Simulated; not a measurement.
# SrO (Fm-3m): N_i (void), q = −1, part 2 of 2

Wanted: the geometry of N_i (void) at charge −1 in SrO (Fm-3m), and the states that it brings. We take a cell of 54 host atoms with 1 N put in.

Plane-wave PAW DFT, r2SCAN; relaxation and single points of a defect supercell at fixed charge in a uniform background.

So far: Starting point; Relaxing the atoms, r2SCAN.

### Step 3. Single point on the relaxed structure

Level of this step: plane-wave PAW DFT, r2SCAN; single point of a charged defect supercell on the structure relaxed with r2SCAN; PAW set soft_1.

Defect states can disperse in a cell of this size, so the energy is taken again at a 2×2×2 shifted mesh, on the relaxed structure. This run also reports how far each state near the gap is spread, and the spin density at the nuclei.

The sampling is now a 2×2×2 shifted mesh.

File qm1_M2.point/input.yaml:

```yaml
crystal:
  checkpoint: "../qm1_M2.relax.run"
  host: checkpoint
total_charge: -1
basis:
  ecutwfc: 500
  xc_grid: 2
hamiltonian:
  xc: r2scan
  pseudopotentials: { kind: paw, paw: { folder: soft_1 } }
kpoints:
  mp_grid: { grid: [2, 2, 2], shift: [0.5, 0.5, 0.5] }
magnetization:
  spin_polarized: true
  initial_magnetization: 2
  spin_locking: { lock_magnetization: hard }
scf:
  occupations: { method: fermi_dirac, width: 0.01 }
  max_iter: 80
output:
  forces: true
  eigenvalues: true
  charged_corrections:
    epsilon: 3.86
    static_epsilon: 21.43
    defect_position: [0.25, 0.25, 0.916667]
  eigenstates: { localisation: true }
  populations: true
  efg: {}
checkpoint:
  read: "../qm1_M2.relax.run"
  write: "../qm1_M2.point.run"
  compress: false
  write_wavefunctions: false
  write_every: 100000
```

Started as:

```sh
$ dft run input.yaml --threads 4 --pin off --max-ram 15073MiB --backend cpu --events-out ev --progress --plain --runs-dir out
```

Numbers of over 12 decimals in the logs are rounded to 6 here.

What it wrote:

```text
[...]
crystal.checkpoint: the structure is that of <dir>, a `relax` run, at its step 7: its result, under r2scan at a charge of -1 e; 55 atoms read, 0 with a starting moment; crystal.structure_sha256 for this input is
Sr: output.efg is read without spin–orbit coupling, which moves field gradients at and beside such atoms by some per cent and up to a factor of two; PAW files take it under magnetization.noncollinear and magnetization.spin_orbit
[...]
Crystal: 55 atoms, lattice volume = 927.516 Å³
Basis set: ecut = 500 eV, 23505 PW (Γ), exchange–correlation on 160×160×160 points (8 copies of the dense FFT grid, shifted against one another)
Bands: 275, of which v1, the nominal top of the filled ones, is band 219 counted from 1 (218 counted from 0)
Symmetry: 1 space group operations
[...]
k-points: 4 of 8 (time reversal used)
[...]
Stability of the state it starts from, as read at its close in the collinear treatment: not read, because the mixer in use, unlike msr1, does not test its closes by its own steps (another_mixer); its run was given moments
Starting moments: Σ|m| = 2 μB on 55 of 55 sites; this step starts from the density that it was given
[...]
SCF iter   8: F=-111800.106277 eV  HF=-111800.106277 eV  |F-HF|=6.33e-9  |Δ(HF+E_count)|=   3.13e-8  Δρ=9.23e-7 (↑9.23e-7 ↓8.23e-7)  dr2=1.64e-8  dr2_τ=2.25e-10  dr2_m=6.29e-10  M=2.000 μB ∫|m|=2.201 μB  ethr=2.28e-11  ⟨swp⟩=15.8  Hψ=11709  notcnv=0
SCF 1 converged in 8 iterations: F = -111800.106277 eV  dr2 = 1.64e-8
[...]
this state was not tested for a lower state beside it, because the mixer in use, unlike msr1, does not test its closes by its own steps (another_mixer; see scf.mixing.algorithm and scf.lower_state_search)
SCF converged after 8 iterations
Magnetization: 2.0000 μB (220.0000 up, 218.0000 down)
Absolute magnetization: 2.1995 μB (∫|ρ↑−ρ↓|, with the PAW one-centre terms)
[...]
Per-site moments (μB) at R_I (Å): [(-0.00486291, 0.933886), (-0.000298439, 1.059504), (-0.000196497, 1.040804), [... 52 left out ...]
Free energy (F): -111800.106277 eV
[...]
Internal energy: -111800.106277 eV  (E = F + TS)
E sigma→0 (E₀):  -111800.106277 eV
Fermi energy:    9.948677 (↑ 10.053183, ↓ 9.948677) eV
[...]
--- Forces (eV/Å), atoms counted from 1 ---
  atom   1  Sr    -0.02061531    -0.02031511     0.00970944
  atom   2  O      0.00079286     0.00036412    -0.00188645
  [... 2 atoms left out ...]
  atom   5  Sr     0.00244291     0.00264625     0.00120947
  [... 2 atoms left out ...]
  atom   8  O     -0.00264664    -0.00010548    -0.00469680
  [... 2 atoms left out ...]
  atom  11  Sr    -0.00648763     0.00438835    -0.00474751
  [... 8 atoms left out ...]
  atom  20  O     -0.00185844    -0.00288807    -0.00412754
  [... 2 atoms left out ...]
  atom  23  Sr     0.00490572    -0.00695805    -0.00577808
  [... 2 atoms left out ...]
  atom  26  O      0.00040429     0.00102031    -0.00139543
  [... 3 atoms left out ...]
  atom  30  O     -0.00369259    -0.00349005     0.00341200
  [... 6 atoms left out ...]
  atom  37  Sr    -0.00008072    -0.00151652     0.00119828
  [... 17 atoms left out ...]
  atom  55  N      0.01179623     0.01149237     0.01082997
  max |Σ_I F_I| component: 5.47e-3 eV/Å
--- PAW observables at the nuclei: V_zz in 10²¹ V/m², potentials from the cell's mean, atoms counted from 1 ---
  atom   1  Sr V_zz =    -8.466704   η = 0.0118   by run symmetry: allowed
            electrostatic potential = -5511.793634 V   contact ρ = 414139.367558 e/Å³   contact ρ_s (e/Å³): all electrons -0.502792, valence -0.490735
  [... 6 lines on atoms farther from the defect left out ...]
  atom   5  Sr V_zz =    -6.496453   η = 0.0578   by run symmetry: allowed
[...]
atom   8  O  V_zz =    +1.158751   η = 0.0752   by run symmetry: allowed
[...]
atom  11  Sr V_zz =    -6.397162   η = 0.0693   by run symmetry: allowed
[...]
atom  20  O  V_zz =    +1.160819   η = 0.0736   by run symmetry: allowed
[...]
atom  23  Sr V_zz =    -6.398403   η = 0.0688   by run symmetry: allowed
[...]
atom  26  O  V_zz =    +1.102209   η = 0.0487   by run symmetry: allowed
[...]
atom  30  O  V_zz =    -1.381974   η = 0.0067   by run symmetry: allowed
[...]
atom  37  Sr V_zz =    -3.815293   η = 0.3931   by run symmetry: allowed
[...]
atom  55  N  V_zz =   -12.102238   η = 0.0064   by run symmetry: allowed
[...]
--- Charged-cell corrections in eV (Makov–Payne, q = -1.000 e, ε = 3.860 of the electrons, 21.430 with the ions) ---
[...]
E_corr1          = +0.552417  (monopole, q²α_M/2εL)
  F Makov-Payne    = n/a  (the rows are of the electrons' constant alone; dft place-levels tells what screens the charge)
[...]
--- Band table (eV; the first three rows and the last of 8) ---
[...]
[... further k-points left out ...]
--- Löwdin populations: 55 sites ---
  site symbol       q [e]    m [muB]
     0     Sr      8.3086    -0.0054
     1      O      7.3787    -0.0003
  [... 2 atoms left out ...]
     4     Sr      8.3209     0.0031
  [... 2 atoms left out ...]
     7      O      7.3027     0.1345
  [... 2 atoms left out ...]
    10     Sr      8.3212     0.0030
  [... 8 atoms left out ...]
    19      O      7.3026     0.1346
  [... 2 atoms left out ...]
    22     Sr      8.3212     0.0030
  [... 2 atoms left out ...]
    25      O      7.3042     0.1319
  [... 3 atoms left out ...]
    29      O      7.3710    -0.0010
  [... 6 atoms left out ...]
    36     Sr      8.3300    -0.0001
  [... 17 atoms left out ...]
    54      N      5.9864     1.5722
  spilling = 0.018498 (of n_electrons = 438.000000)
```

It took 4.1 min on 4 threads of Arm Neoverse V2, shared host; peak memory 6.5 GiB; 15 min of CPU time.

In the SCF lines HF is the Harris–Foulkes energy and dr2 the Hartree energy of the density residual, in eV; the loop may stop once dr2 is under the threshold and the program's other checks hold. Hψ counts applications of the Hamiltonian.

Under r2SCAN at a 2×2×2 shifted mesh the largest force component on this structure is 0.02 eV/Å.

States next to the filling edge at the first k-point, on the run's own zero (eigenstates.tsv). The participation number counts the atoms that a state is spread over, of 55; bands count from 0.

| spin | band | energy (eV) | occupation | participation | largest share on | share |
| --- | --- | --- | --- | --- | --- | --- |
| down | 212 | 7.459 | 1.00 | 15.2 | O26 | 0.14 |
| down | 213 | 7.473 | 1.00 | 12.9 | O30 | 0.16 |
| down | 214 | 7.524 | 1.00 | 16.8 | O26 | 0.14 |
| down | 215 | 7.540 | 1.00 | 16.7 | O26 | 0.11 |
| down | 216 | 7.737 | 1.00 | 7.6 | O26 | 0.20 |
| down | 217 | 9.042 | 1.00 | 2.5 | N55 | 0.61 |
| down | 218 | 10.835 | 0.00 | 3.0 | N55 | 0.56 |
| down | 219 | 10.861 | 0.00 | 3.1 | N55 | 0.55 |
| down | 220 | 11.904 | 0.00 | 49.2 | Sr53 | 0.03 |
| down | 221 | 11.955 | 0.00 | 48.1 | Sr5 | 0.04 |
| down | 222 | 12.042 | 0.00 | 47.1 | Sr53 | 0.04 |
| up | 214 | 7.431 | 1.00 | 15.5 | O20 | 0.13 |
| up | 215 | 7.480 | 1.00 | 11.6 | O30 | 0.20 |
| up | 216 | 7.516 | 1.00 | 15.9 | O30 | 0.16 |
| up | 217 | 8.352 | 1.00 | 3.5 | N55 | 0.51 |
| up | 218 | 8.375 | 1.00 | 3.9 | N55 | 0.42 |
| up | 219 | 8.423 | 1.00 | 4.0 | N55 | 0.37 |
| up | 220 | 11.887 | 0.00 | 49.5 | Sr53 | 0.03 |
| up | 221 | 11.907 | 0.00 | 49.3 | Sr5 | 0.03 |
| up | 222 | 11.987 | 0.00 | 46.9 | Sr25 | 0.04 |
| up | 223 | 12.364 | 0.00 | 49.7 | Sr3 | 0.03 |
| up | 224 | 12.391 | 0.00 | 48.9 | Sr51 | 0.03 |

Under r2SCAN at the first k-point of a 2×2×2 shifted mesh, the highest filled state is spin down, spread over 3 of 55 atoms, and the lowest empty one, 1.79 eV above it, is spin down, spread over 3 of 55 atoms.

Valence electrons by atom (Löwdin), nearest atoms first, with the excess over far atoms of the same element, which can also hold differences between inequivalent host sites (the log counts sites from 0):

| atom | distance from the centre (Å) | electrons | excess |
| --- | --- | --- | --- |
| N55 | 0.37 | 5.986 | - |
| Sr11 | 2.22 | 8.321 | -0.011 |
| Sr23 | 2.23 | 8.321 | -0.011 |
| Sr5 | 2.23 | 8.321 | -0.012 |
| O30 | 2.53 | 7.371 | -0.009 |
| O26 | 2.53 | 7.304 | -0.076 |
| O8 | 2.53 | 7.303 | -0.078 |
| O20 | 2.53 | 7.303 | -0.078 |

The largest moments in the atoms' spheres: N55 1.31, O20 0.14, O8 0.14, O26 0.13, Sr5 0.02, Sr11 0.02 μB.

Isotropic hyperfine couplings from the contact spin densities (Fermi contact term with core polarisation, no dipolar part), the largest:

| atom | isotope | distance from the centre (Å) | contact spin density (e/Å³) | A (MHz) |
| --- | --- | --- | --- | --- |
| O20 | 17O | 2.53 | 0.571 | -25.7 |
| O8 | 17O | 2.53 | 0.571 | -25.6 |
| O26 | 17O | 2.53 | 0.557 | -25.0 |
| N55 | 14N | 0.37 | 0.911 | 21.8 |
| Sr5 | 87Sr | 2.23 | 0.637 | -9.2 |
| Sr11 | 87Sr | 2.22 | 0.631 | -9.1 |
| Sr23 | 87Sr | 2.23 | 0.631 | -9.1 |
| Sr1 | 87Sr | 2.63 | -0.503 | 7.2 |
| Sr47 | 87Sr | 4.31 | 0.106 | -1.5 |
| Sr35 | 87Sr | 4.31 | 0.106 | -1.5 |

From the caveats of place-levels on the r2SCAN run of this state at a 2×2×2 shifted mesh, each cut to its opening words:

- charge −1 (2 μB): it parts from the run at its places by a charge that spreads by about 1.6 Å along one vector (1.5 Å or more is wide), by its potential at epsilon 3.86, taken [...]
- charge −1 (2 μB): its alignment with the host at atomic sites is doubtful: the mean over the far sites moves by -0.0517 eV from their farther parts to their nearer, more than [...]
- charge −1 (2 μB): its displacements don't fall off away from the defect: farther atoms stand 0.024 Å off the host's places
- charge −1 (2 μB): flagged: stability check not made

### Step 4. Results

```
charge                                                                 : −1
total moment                                                           : 2.00 μB, locked in the input
energy over the lowest state of this charge, uncorrected               : 2.57 eV
energy gained in the first finished relaxation of this state as set up : 2.52 eV, from the start as set up
largest displacement from the places given at the start                : 0.40 Å
neighbours of N55                                                      : Sr 2.26, Sr 2.37, Sr 2.38, Sr 2.38, O 2.44, O 2.44, O 2.45 Å
correction by place-levels, image charge and alignment (r2SCAN)        : 0.04 eV
highest filled state at the first k-point                              : spin down, spread over 3 of 55 atoms
lowest empty state at the first k-point                                : 1.79 eV above it, spin down, spread over 3 of 55 atoms
largest moment in an atom's sphere                                     : 1.31 μB on N55
largest contact hyperfine coupling                                     : -26 MHz (17O, O20)
```

At charge −1 the cell relaxes by 2.52 eV from its start (a figure that depends in part on that start) in its first finished relaxation; after the last one (r2SCAN) atoms stand up to 0.40 Å from the places given at the start; at the first k-point the highest filled state is spread over 3 of 55 atoms and the lowest empty one lies 1.79 eV above it. place-levels (r2SCAN) holds charge −1 at 0 μB (lowest) and 2 μB (2.61 eV over the lowest), and puts (0/−1) at 1.82 eV above the valence top, with a gap of 3.80 eV. Another run of this charge, with another spin or start, lies 2.57 eV lower under r2SCAN at a 2×2×2 shifted mesh, so this is not the ground state. The energy fell by 2.523 eV from the randomly displaced start; against the sites as typed, Sr1 ends farthest off, by 0.40 Å, once the mean shift is taken out. Limits: r2SCAN makes the gap too small and tends to spread out bound carriers.

[Logs are printed without paths, hosts, clocks, repeated set-up lines and the standing remarks that a program may print on its own settings, such as how far it seeks lower states.]

[Hosts, paths, dates, database ids (printed as entryN), source tags and the programs' standing remarks are cut or masked in the printed files.]

[A defect's name tells the site on which it was built; relaxed atoms can leave that site.]

[For some hosts the program warned that the k-mesh of the response run may be too coarse for force constants and the static dielectric constant; such warnings are not shown here.]
